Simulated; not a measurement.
**SiC (P6_3mc): Li_Si, q = +1**

Aim: the structure, spin and electronic states of Li_Si in SiC (P6_3mc) with charge +1. The model is a cell of 108 host atoms with 1 Si taken out and 1 Li put in.

Main program and level: unnamed code; plane-wave PAW DFT, r2SCAN; relaxation and single points of a defect supercell at fixed charge in a uniform background.

## Step 1: The starting structure

The cell holds 108 atoms: 53 Si, 54 C and 1 Li. Its edges and angles: a = 9.236 Å, b = 9.236 Å, c = 15.108 Å, α = 90.0°, β = 90.0°, γ = 120.0°. It derives from SiC (space group P6_3mc). Nearest the centre at fractional (0.667, 0.667, 0.500): Li101 at 0.00 Å, C71 at 1.89 Å, C107 at 1.89 Å, C59 at 1.89 Å, C104 at 1.89 Å, Si77 at 3.08 Å, Si53 at 3.08 Å, Si5 at 3.08 Å. The cell carries charge +1.

The host's dielectric constants go in as inputs: (7.09, 7.09, 7.35) for the electrons alone, (10.43, 10.43, 10.95) with the ions, computed on the host (DFPT, PBEsol, on the r2SCAN cell), and a cell off the functional's own equilibrium shifts the ionic part.

The cell's shortest repeat is 9.2 Å.

The run is spin-polarised, with the moment locked to 2 μB.

## Step 2: Relaxation, r2SCAN

Each atom starts 0.05 Å or so off its site in a random direction: a symmetric start keeps its symmetry, and would miss off-centre moves and Jahn–Teller distortions. Forces are taken at one point at (¼, ¼, ¼). The cell holds 1 electron fewer than the neutral one, with a uniform background that keeps it neutral on the whole. The moment is locked at 2 μB to get this spin state; other moments, where tried, are runs of their own.

Contents of qp1_M2.relax/input.yaml:

```yaml
crystal:
  lattice:
    - [9.23599493, 0.0, 0.0]
    - [-4.61799746, 7.99860624, 0.0]
    - [0.0, 0.0, 15.1078644]
  atoms:
    - { symbol: Si, position: [0.11111111, 0.22222222, 0.8329854] }
    - { symbol: Si, position: [0.22222222, 0.11111111, 0.3329854] }
[... 2 atom lines left out ...]
    - { symbol: Si, position: [0.0, 0.0, 0.49972248] }
[... 2 atom lines left out ...]
    - { symbol: C, position: [0.0, 0.0, 0.37436694] }
[... 2 atom lines left out ...]
    - { symbol: C, position: [0.22222222, 0.11111111, 0.54152848] }
[... 2 atom lines left out ...]
    - { symbol: Si, position: [0.22222222, 0.44444444, 0.3329854] }
    - { symbol: Si, position: [0.22222222, 0.44444444, 0.66650102] }
[... 7 atom lines left out ...]
    - { symbol: C, position: [0.22222222, 0.44444444, 0.54152848] }
[... 5 atom lines left out ...]
    - { symbol: Si, position: [0.0, 0.66666667, 0.49972248] }
[... 2 atom lines left out ...]
    - { symbol: C, position: [0.0, 0.66666667, 0.37436694] }
    - { symbol: C, position: [0.11111111, 0.88888889, 0.70799668] }
[... 1 atom line left out ...]
    - { symbol: C, position: [0.22222222, 0.77777778, 0.54152848] }
[... 5 atom lines left out ...]
    - { symbol: Si, position: [0.33333333, 0.0, 0.49972248] }
[... 3 atom lines left out ...]
    - { symbol: C, position: [0.44444444, 0.22222222, 0.70799668] }
[... 1 atom line left out ...]
    - { symbol: C, position: [0.55555556, 0.11111111, 0.54152848] }
[... 2 atom lines left out ...]
    - { symbol: Si, position: [0.55555556, 0.44444444, 0.3329854] }
    - { symbol: Si, position: [0.55555556, 0.44444444, 0.66650102] }
[... 1 atom line left out ...]
    - { symbol: Si, position: [0.33333333, 0.33333333, 0.49972248] }
[... 2 atom lines left out ...]
    - { symbol: C, position: [0.33333333, 0.33333333, 0.37436694] }
    - { symbol: C, position: [0.44444444, 0.55555556, 0.70799668] }
    - { symbol: C, position: [0.55555556, 0.44444444, 0.20799668] }
    - { symbol: C, position: [0.55555556, 0.44444444, 0.54152848] }
[... 2 atom lines left out ...]
    - { symbol: Si, position: [0.55555556, 0.77777778, 0.3329854] }
    - { symbol: Si, position: [0.55555556, 0.77777778, 0.66650102] }
[... 1 atom line left out ...]
    - { symbol: Si, position: [0.33333333, 0.66666667, 0.49972248] }
[... 2 atom lines left out ...]
    - { symbol: C, position: [0.33333333, 0.66666667, 0.37436694] }
    - { symbol: C, position: [0.44444444, 0.88888889, 0.70799668] }
    - { symbol: C, position: [0.55555556, 0.77777778, 0.20799668] }
    - { symbol: C, position: [0.55555556, 0.77777778, 0.54152848] }
[... 2 atom lines left out ...]
    - { symbol: Si, position: [0.88888889, 0.11111111, 0.3329854] }
    - { symbol: Si, position: [0.88888889, 0.11111111, 0.66650102] }
[... 1 atom line left out ...]
    - { symbol: Si, position: [0.66666667, 0.0, 0.49972248] }
[... 2 atom lines left out ...]
    - { symbol: C, position: [0.66666667, 0.0, 0.37436694] }
[... 2 atom lines left out ...]
    - { symbol: C, position: [0.88888889, 0.11111111, 0.54152848] }
[... 2 atom lines left out ...]
    - { symbol: Si, position: [0.88888889, 0.44444444, 0.3329854] }
    - { symbol: Si, position: [0.88888889, 0.44444444, 0.66650102] }
[... 1 atom line left out ...]
    - { symbol: Si, position: [0.66666667, 0.33333333, 0.49972248] }
[... 2 atom lines left out ...]
    - { symbol: C, position: [0.66666667, 0.33333333, 0.37436694] }
    - { symbol: C, position: [0.77777778, 0.55555556, 0.70799668] }
[... 1 atom line left out ...]
    - { symbol: C, position: [0.88888889, 0.44444444, 0.54152848] }
[... 2 atom lines left out ...]
    - { symbol: Si, position: [0.88888889, 0.77777778, 0.3329854] }
    - { symbol: Si, position: [0.88888889, 0.77777778, 0.66650102] }
[... 1 atom line left out ...]
    - { symbol: Li, position: [0.66666667, 0.66666667, 0.49972248] }
[... 2 atom lines left out ...]
    - { symbol: C, position: [0.66666667, 0.66666667, 0.37436694] }
    - { symbol: C, position: [0.77777778, 0.88888889, 0.70799668] }
    - { symbol: C, position: [0.88888889, 0.77777778, 0.20799668] }
    - { symbol: C, position: [0.88888889, 0.77777778, 0.54152848] }
    - { symbol: C, position: [0.77777778, 0.88888889, 0.04152848] }
  host:
    repeats: [3, 3, 1]
    atoms:
      - { symbol: Si, position: [0.33333333, 0.66666667, 0.8329854] }
      - { symbol: Si, position: [0.66666667, 0.33333333, 0.3329854] }
      # ... 10 more atoms of the perfect host
total_charge: 1
basis:
  ecutwfc: 500
  xc_grid: 2
hamiltonian:
  xc: r2scan
  pseudopotentials: { kind: paw, paw: { folder: soft_1 } }
kpoints:
  mp_grid: { grid: [1, 1, 1], shift: [0.25, 0.25, 0.25] }
magnetization:
  spin_polarized: true
  initial_magnetization: 2
  spin_locking: { lock_magnetization: hard }
scf:
  occupations: { method: fixed }
  max_iter: 60
output:
  forces: true
  charged_corrections:
    epsilon: [7.09, 7.09, 7.35]
    static_epsilon: [10.43, 10.43, 10.95]
    defect_position: [0.666667, 0.666667, 0.499722]
relax:
  f_tol: 0.02
  max_steps: 80
  random_displacement: { amplitude: 0.05, seed: 147 }
checkpoint:
  write: "../qp1_M2.relax.run"
  compress: false
  write_wavefunctions: true
  write_every: 100000
```

On the command line:

```sh
dft run input.yaml --threads 4 --pin off --max-ram 15073MiB --backend cpu --events-out ev --progress --plain --runs-dir out
```

Numbers of over 12 decimals in the logs are rounded to 6 here.

What it wrote:

```text
[... repeated set-up lines and file paths are left out, and long positions are rounded to six places ...]
Warning: This run holds its total moment fixed (magnetization.spin_locking.lock_magnetization: hard) and mixes its density by anderson or broyden (scf.mixing.algorithm, typed or taken by auto). [...]
Engine: dft, aarch64-unknown-linux-gnu
Pseudopotentials: kind: paw
Pseudopotential: Si, paw, valence charge 4, recommended cutoff 500 eV (meta_gga), soft_1/Si.paw
Pseudopotential: C, paw, valence charge 4, recommended cutoff 500 eV (meta_gga), soft_1/C.paw
Pseudopotential: Li, paw, valence charge 3, recommended cutoff 500 eV (meta_gga), soft_1/Li.paw
Functional definition: r2SCAN
  parameter k0 = 0.174
  parameter k1 = 0.065
  parameter a1 = 4.9479
  exchange = r2scan_x(k0 = k0, k1 = k1, a1 = a1)
  correlation = r2scan_c
Crystal: 108 atoms, lattice volume = 1116.095 Å³
Basis set: ecut = 500 eV, 28399 PW (Γ), exchange–correlation on 144×144×240 points (8 copies of the dense FFT grid, shifted against one another)
Bands: 324, of which v1, the nominal top of the filled ones, is band 215 counted from 1 (214 counted from 0)
Symmetry: 1 space group operations
k-points: 1
Non-local potential: Si, projectors of the file, l = 0: 2, l = 1: 2, l = 2: 1
Non-local potential: C, projectors of the file, l = 0: 2, l = 1: 2, l = 2: 1
Non-local potential: Li, projectors of the file, l = 0: 3, l = 1: 2, l = 2: 1
PAW form: soft (Blöchl's): semilocal exchange-correlation on the pseudo side does not see the compensation charge
PAW frozen core: Si, regenerated for the run's functional (the file was generated under x = pbe(κ = 0.804, μ = 0.219515), c = pbe(β = 0.066725))
PAW frozen core: C, regenerated for the run's functional (the file was generated under x = pbe(κ = 0.804, μ = 0.219515), c = pbe(β = 0.066725))
PAW one-centre angular grid: Si, 302 points (default); XC on 160 Gauss nodes
PAW one-centre angular grid: C, 302 points (default); XC on 219 of its mesh's 2255 points in the sphere
PAW one-centre angular grid: Li, 302 points (default); XC on 295 of its mesh's 2161 points in the sphere
Initial density: superposition of atomic densities (chi_scale 0.1, normalization cell, long waves kept (reshape's long-wave potential 0.22 eV rms))
Starting moments: Σ|m| = 2 μB on 108 of 108 sites
Initial wavefunctions: pseudopotential atomic-orbital guess
Functional: x = r2scan, c = r2scan; τ floored in thin density (d = 2e-4 eV/Å³)
SCF iter   1: F=—  HF=-47774.020047 eV  |F-HF|=—  |Δ(HF+E_count)|=         —  Δρ=7.21e-2 (↑7.21e-2 ↓7.05e-2)  dr2=3.13e2  dr2_τ=7.23e0  dr2_m=3.61e-2  M=2.000 μB ∫|m|=2.002 μB  β_m=1.20  ethr=3.10e-3  ⟨swp⟩=5.0  Hψ=2206  notcnv=0  defer=210
preconditioner: auto → Resta (q_TF=auto, 2.327 Å⁻¹)  ε∞=3.9  [insulator: Δε(μ)=0.073 eV  Ē_g=13.603 eV  n_scr=244 (ndim 8)  ℏωp=23.0 eV  f_vac=0.000  ε∞_Penn≈3.9]
spin=Collinear: Resta preconditioning applied to the charge; magnetization (m = ρ↑ − ρ↓) channel mixes plain (no charge-response kernel on spin).
SCF iter   2: F=—  HF=-47717.134634 eV  |F-HF|=—  |Δ(HF+E_count)|=    5.69e1  Δρ=4.28e-2 (↑4.19e-2 ↓4.28e-2)  dr2=9.70e1  dr2_τ=4.97e-1  dr2_m=1.83e-1  M=2.000 μB ∫|m|=2.405 μB  β_m=1.20  ethr=3.10e-3  ⟨swp⟩=3.0  Hψ=1107  notcnv=0  defer=210  κ⁻¹=1.0e0(r=1)
SCF iter   3: F=—  HF=-47701.149252 eV  |F-HF|=—  |Δ(HF+E_count)|=    1.60e1  Δρ=2.15e-2 (↑2.13e-2 ↓2.15e-2)  dr2=2.11e1  dr2_τ=1.66e-1  dr2_m=2.98e-2  M=2.000 μB ∫|m|=3.149 μB  β_m=1.20  ethr=3.10e-3  ⟨swp⟩=3.0  Hψ=989  notcnv=0  defer=212  κ⁻¹=2.7e-1(r=2)
SCF iter   4: F=—  HF=-47700.189817 eV  |F-HF|=—  |Δ(HF+E_count)|=   9.59e-1  Δρ=1.18e-2 (↑1.18e-2 ↓1.16e-2)  dr2=3.87e0  dr2_τ=3.64e-2  dr2_m=2.45e-2  M=2.000 μB ∫|m|=3.773 μB  β_m=1.20  ethr=3.10e-3  ⟨swp⟩=2.5  Hψ=925  notcnv=0  defer=213  κ⁻¹=2.8e-2(r=3)
SCF iter   5: F=—  HF=-47700.722819 eV  |F-HF|=—  |Δ(HF+E_count)|=   5.33e-1  Δρ=7.70e-3 (↑7.62e-3 ↓7.70e-3)  dr2=1.56e0  dr2_τ=9.12e-3  dr2_m=5.22e-3  M=2.000 μB ∫|m|=3.622 μB  β_m=1.20  ethr=9.01e-4  ⟨swp⟩=2.5  Hψ=610  notcnv=0  defer=214  κ⁻¹=2.8e-3(r=4)
SCF iter   6: F=—  HF=-47700.966129 eV  |F-HF|=—  |Δ(HF+E_count)|=   2.43e-1  Δρ=2.28e-3 (↑2.28e-3 ↓2.17e-3)  dr2=1.85e-1  dr2_τ=1.51e-3  dr2_m=2.23e-3  M=2.000 μB ∫|m|=3.315 μB  β_m=1.20  ethr=3.62e-4  ⟨swp⟩=3.0  Hψ=823  notcnv=0  defer=214  κ⁻¹=6.1e-4(r=5)
SCF iter   7: F=—  HF=-47700.996327 eV  |F-HF|=—  |Δ(HF+E_count)|=   3.02e-2  Δρ=8.22e-4 (↑8.15e-4 ↓8.22e-4)  dr2=1.91e-2  dr2_τ=3.57e-4  dr2_m=1.31e-3  M=2.000 μB ∫|m|=3.337 μB  β_m=1.20  ethr=4.29e-5  ⟨swp⟩=3.0  Hψ=825  notcnv=0  defer=214  κ⁻¹=3.0e-4(r=6)
SCF iter   8: F=—  HF=-47701.004240 eV  |F-HF|=—  |Δ(HF+E_count)|=   7.91e-3  Δρ=5.84e-4 (↑5.11e-4 ↓5.84e-4)  dr2=9.59e-3  dr2_τ=8.63e-5  dr2_m=3.66e-4  M=2.000 μB ∫|m|=3.383 μB  β_m=1.20  ethr=4.44e-6  ⟨swp⟩=2.5  Hψ=974  notcnv=0  defer=214  κ⁻¹=1.8e-5(r=7)
SCF iter   9: F=—  HF=-47701.006038 eV  |F-HF|=—  |Δ(HF+E_count)|=   1.80e-3  Δρ=2.87e-4 (↑2.87e-4 ↓2.78e-4)  dr2=2.60e-3  dr2_τ=2.22e-5  dr2_m=6.49e-5  M=2.000 μB ∫|m|=3.397 μB  β_m=1.20  ethr=2.23e-6  ⟨swp⟩=3.0  Hψ=976  notcnv=0  defer=214  κ⁻¹=5.0e-6(r=8)
SCF iter  10: F=—  HF=-47701.006851 eV  |F-HF|=—  |Δ(HF+E_count)|=   8.12e-4  Δρ=1.69e-4 (↑1.63e-4 ↓1.69e-4)  dr2=7.47e-4  dr2_τ=7.35e-6  dr2_m=4.47e-5  M=2.000 μB ∫|m|=3.394 μB  β_m=1.20  ethr=6.06e-7  ⟨swp⟩=2.0  Hψ=860  notcnv=0  defer=214  κ⁻¹=4.4e-6(r=8)
SCF iter  11: F=—  HF=-47701.007195 eV  |F-HF|=—  |Δ(HF+E_count)|=   3.45e-4  Δρ=1.12e-4 (↑1.12e-4 ↓1.02e-4)  dr2=3.56e-4  dr2_τ=3.55e-6  dr2_m=2.84e-5  M=2.000 μB ∫|m|=3.385 μB  β_m=1.20  ethr=1.74e-7  ⟨swp⟩=2.0  Hψ=841  notcnv=0  defer=214  κ⁻¹=1.0e-5(r=8)
SCF iter  12: F=—  HF=-47701.007490 eV  |F-HF|=—  |Δ(HF+E_count)|=   2.95e-4  Δρ=7.24e-5 (↑6.69e-5 ↓7.24e-5)  dr2=1.86e-4  dr2_τ=1.91e-6  dr2_m=2.36e-5  M=2.000 μB ∫|m|=3.371 μB  β_m=1.20  ethr=8.27e-8  ⟨swp⟩=3.0  Hψ=891  notcnv=0  defer=214  κ⁻¹=1.3e-5(r=8)
SCF iter  13: F=—  HF=-47701.007587 eV  |F-HF|=—  |Δ(HF+E_count)|=   9.71e-5  Δρ=7.03e-5 (↑6.54e-5 ↓7.03e-5)  dr2=1.83e-4  dr2_τ=1.82e-6  dr2_m=2.33e-5  M=2.000 μB ∫|m|=3.364 μB  β_m=1.20  ethr=4.33e-8  ⟨swp⟩=2.0  Hψ=854  notcnv=0  defer=214  κ⁻¹=2.1e-6(r=8)
SCF iter  14: F=—  HF=-47701.007714 eV  |F-HF|=—  |Δ(HF+E_count)|=   1.27e-4  Δρ=6.65e-5 (↑6.63e-5 ↓6.65e-5)  dr2=1.83e-4  dr2_τ=1.83e-6  dr2_m=2.32e-5  M=2.000 μB ∫|m|=3.353 μB  β_m=1.20  ethr=4.26e-8  ⟨swp⟩=2.0  Hψ=875  notcnv=0  defer=214  κ⁻¹=6.0e-6(r=8)
[...]
relax step   4: F+E_penalty+E_count = -47705.95346488 eV  Δ(F+E_penalty+E_count) = -1.229e-1 eV  max|allowed force component| = 2.388e-1 eV/Å  Δτ_max = 0.1880 Å  (7 SCF iters, dr2 threshold 1.00e-4 eV, accepted)
relax step   5: F+E_penalty+E_count = -47705.97589733 eV  Δ(F+E_penalty+E_count) = -2.243e-2 eV  max|allowed force component| = 9.082e-2 eV/Å  Δτ_max = 0.0565 Å  (7 SCF iters, dr2 threshold 5.84e-6 eV, accepted)
relax step   6: F+E_penalty+E_count = -47705.97963618 eV  Δ(F+E_penalty+E_count) = -3.739e-3 eV  max|allowed force component| = 1.593e-2 eV/Å  Δτ_max = 0.0141 Å  (7 SCF iters, dr2 threshold 8.44e-7 eV, accepted)
iter 1 solved again at ethr=6.25e-11 eV; its pass at ethr=3.10e-3 eV (dr2=2.69e-7 eV) is discarded
SCF iter   1: F=—  HF=-47705.979636 eV  |F-HF|=—  |Δ(HF+E_count)|=         —  Δρ=3.08e-6 (↑3.08e-6 ↓3.07e-6)  dr2=2.69e-7  dr2_τ=2.36e-9  dr2_m=1.26e-8  M=2.000 μB ∫|m|=3.744 μB  β_m=1.20  ethr=6.25e-11  ⟨swp⟩=1.0  Hψ=1460  notcnv=0  defer=204
SCF iter   2: F=—  HF=-47705.979636 eV  |F-HF|=—  |Δ(HF+E_count)|=   8.23e-8  Δρ=2.18e-6 (↑2.16e-6 ↓2.18e-6)  dr2=1.54e-7  dr2_τ=8.19e-10  dr2_m=8.89e-10  M=2.000 μB ∫|m|=3.744 μB  β_m=1.20  ethr=6.25e-11  ⟨swp⟩=2.5  Hψ=824  notcnv=0  defer=204  κ⁻¹=1.0e0(r=1)
SCF iter   3: F=-47705.979636 eV  HF=-47705.979636 eV  |F-HF|=1.78e-8  |Δ(HF+E_count)|=   6.48e-8  Δρ=9.09e-7 (↑9.09e-7 ↓9.03e-7)  dr2=2.74e-8  dr2_τ=2.68e-10  dr2_m=9.34e-10  M=2.000 μB ∫|m|=3.744 μB  ethr=2.33e-11  ⟨swp⟩=3.0  Hψ=1516  notcnv=0
SCF 7 converged in 3 iterations: F = -47705.979636 eV  dr2 = 2.74e-8
relax step   7: F+E_penalty+E_count = -47705.97963623 eV  Δ(F+E_penalty+E_count) = -4.953e-8 eV  max|allowed force component| = 1.581e-2 eV/Å  Δτ_max = 0.0000 Å  (3 SCF iters, accepted)
NSCF: frozen V_eff on 1 k-points
the band table was solved once a step of the walk had ended and its energy, with any forces and stress, was formed, with the checks that follow a solve (3449 applications of the Hamiltonian). They found nothing against the state; [...]
iter 1 solved again at ethr=6.36e-12 eV; its pass at ethr=3.10e-3 eV (dr2=2.74e-8 eV) is discarded
SCF iter   1: F=—  HF=-47705.979636 eV  |F-HF|=—  |Δ(HF+E_count)|=         —  Δρ=9.09e-7 (↑9.09e-7 ↓9.03e-7)  dr2=2.74e-8  dr2_τ=2.68e-10  dr2_m=9.32e-10  M=2.000 μB ∫|m|=3.744 μB  β_m=1.20  ethr=6.36e-12  ⟨swp⟩=1.0  Hψ=1800  notcnv=0
SCF iter   2: F=-47705.979636 eV  HF=-47705.979636 eV  |F-HF|=9.62e-9  |Δ(HF+E_count)|=   1.09e-8  Δρ=6.71e-7 (↑6.67e-7 ↓6.71e-7)  dr2=1.66e-8  dr2_τ=7.97e-11  dr2_m=7.41e-11  M=2.000 μB ∫|m|=3.744 μB  ethr=6.36e-12  ⟨swp⟩=3.0  Hψ=1088  notcnv=0
SCF 8 converged in 2 iterations: F = -47705.979636 eV  dr2 = 1.66e-8
NSCF: frozen V_eff on 1 k-points
the band table was solved once a step of the walk had ended and its energy, with any forces and stress, was formed, with the checks that follow a solve (2096 applications of the Hamiltonian). They found nothing against the state; [...]
SCF converged after 2 iterations
Stability not checked: this state was not tested for a lower state beside it, because the mixer in use, unlike msr1, does not test its closes by its own steps (another_mixer; see scf.mixing.algorithm and scf.lower_state_search)
Magnetization: 2.0000 μB (216.0000 up, 214.0000 down)
Absolute magnetization: 3.7552 μB (∫|ρ↑−ρ↓|, with the PAW one-centre terms)
Spin contamination: 0.6632 ħ² per cell (⟨S²⟩ above its minimum at these occupations)
Per-site moments (μB) at R_I (Å): [(2.733496304638722e-5, 0.775348), (-0.000643008, 0.775798), (-0.00117024, 0.775250), [... 105 left out ...]
Free energy (F): -47705.979636 eV
Harris-Foulkes:  -47705.979636 eV  (|F-HF|=9.62e-9)
Internal energy: -47705.979636 eV  (E = F + TS)
E sigma→0 (E₀):  -47705.979636 eV
Fermi energy:    8.992632 (↑ 8.992632, ↓ 8.965279) eV
--- Per-component energies (eV) ---
  E_band       = 1229.591796
  E_kinetic    = 7164.557520
  E_local      = -5307.288738  (includes V_loc(G=0)·N_el)
  E_nonlocal   = 2341.157623
  E_hartree    = 1783.152898
  E_xc         = -5421.652778
  E_vxc        = -6305.238860  (∫ρ·V_xc dr)
  E_paw        = -32980.317968  (= ΣΔE_a)
  E_vpaw       = -523.408517  (= ΣTr[D̂ρ^β])
  E_aug_tail   = 0.000915  (compensation charges beyond the density's cutoff)
  E_vtau       = 293.506032  (kinetic-family band-sum trace: ∫τ·v_τ [+ j·A + Jᵃ·Aᵃ] dr)
  E_ewald      = -15280.200364
  E_core_change = -5.388744  (= ΣΔE_core)
  E_smearing   = -0.000000  (= −TS)
  E_closure    = 0.000000  (closes the sum)
  E_deformation_potential = 18.002707  (in the stress; not in F)
  Σ components = -47705.979636   (vs F -47705.979636, Δ=0.00e0)
--- Forces (eV/Å), atoms counted from 1 ---
  atom   1  Si    -0.00112805    -0.00066605    -0.00065787
  atom   2  Si    -0.00352358     0.00560522    -0.00497498
  [... 2 atoms left out ...]
  atom   5  Si     0.00123242     0.00149738    -0.00435756
  [... 23 atoms left out ...]
  atom  29  Si    -0.00231790    -0.00076040     0.00043706
  [... 23 atoms left out ...]
  atom  53  Si     0.00305336     0.00498372    -0.00572517
  [... 5 atoms left out ...]
  atom  59  C     -0.00035724    -0.01028211     0.00938641
  [... 5 atoms left out ...]
  atom  65  Si     0.00756698    -0.00690170     0.00111142
  [... 5 atoms left out ...]
  atom  71  C     -0.00330692    -0.00434573     0.00440520
  [... 5 atoms left out ...]
  atom  77  Si     0.00504352     0.00587230    -0.00297725
  [... 23 atoms left out ...]
  atom 101  Li    -0.01588765     0.01113781    -0.00747803
  [... 2 atoms left out ...]
  atom 104  C      0.01174843    -0.00553815    -0.01054403
  [... 2 atoms left out ...]
  atom 107  C      0.01286488     0.00239038     0.00463590
  [... 1 atom left out ...]
  max |Σ_I F_I| component: 5.91e-2 eV/Å
--- Charged-cell corrections in eV (Makov–Payne, q = +1.000 e, ε = [10.430, 10.430, 10.950]) ---
  F (periodic)     = -47705.979636  (uncorrected; the corrections below are reported, never added to it)
  E_corr1          = +0.166523  (monopole, q²α_M/2ε̄L, of the cell on which ε is isotropic)
  F Makov-Payne    = -47705.813114  (F + E_corr1; no measured alignment; for a localised charge, not one spread in a band: unchecked)
  no potential alignment in this run, which stands beside a crystal: run the host's input off dft write-host-input, and read the two finished runs by dft place-levels (neither reads a slab, a wire or a sheet, whose cell leaves a vacuum)
--- Band table (eV) ---
  k-point 0 ↑: bands = ["-37.1265", "-6.5477", "-6.2729", "-6.0948", [... 316 left out ...] "18.0442", "18.0928", "18.1107", "18.1295"]
  k-point 0 ↓: bands = ["-37.0444", "-6.5193", "-6.2471", "-6.0858", [... 316 left out ...] "18.0588", "18.1052", "18.1186", "18.1445"]
--- Relaxed structure (7 steps of the walk, 7 accepted, 0 SCFs on fresh bases) ---
  F+E_penalty+E_count = -47705.97963623 eV   max|allowed force component| = 1.581e-2 eV/Å
  atoms:
    - { symbol: Si, position: [0.111350, 0.221723, 0.833313] }
    - { symbol: Si, position: [0.221839, 0.111480, 0.332440] }
    [... 2 atoms left out ...]
    - { symbol: Si, position: [0.001012, 0.003203, 0.499045] }
    [... 23 atoms left out ...]
    - { symbol: Si, position: [-0.000404, 0.663993, 0.498489] }
    [... 23 atoms left out ...]
    - { symbol: Si, position: [0.330040, 0.332109, 0.499094] }
    [... 5 atoms left out ...]
    - { symbol: C, position: [0.541644, 0.417840, 0.547079] }
    [... 5 atoms left out ...]
    - { symbol: Si, position: [0.330519, 0.663999, 0.498188] }
    [... 5 atoms left out ...]
    - { symbol: C, position: [0.543452, 0.789857, 0.545985] }
    [... 5 atoms left out ...]
    - { symbol: Si, position: [0.669206, 0.002704, 0.498205] }
    [... 23 atoms left out ...]
    - { symbol: Li, position: [0.672636, 0.659999, 0.497498] }
    [... 2 atoms left out ...]
    - { symbol: C, position: [0.665413, 0.668044, 0.360164] }
    [... 2 atoms left out ...]
    - { symbol: C, position: [0.915317, 0.791588, 0.547068] }
    [... 1 atom left out ...]
```

It took 11 min on 4 threads of Arm Neoverse V1, shared host; peak memory 5.3 GiB; 42 min of CPU time.

(Continued in part 2 of 2.)

[Logs are printed without paths, hosts, clocks, repeated set-up lines and the standing remarks that a program may print on its own settings, such as how far it seeks lower states.]

[Hosts, paths, dates, database ids (printed as entryN), source tags and the programs' standing remarks are cut or masked in the printed files.]

[A defect's name tells the site on which it was built; relaxed atoms can leave that site.]

[For some hosts the program warned that the k-mesh of the response run may be too coarse for force constants and the static dielectric constant; such warnings are not shown here.]
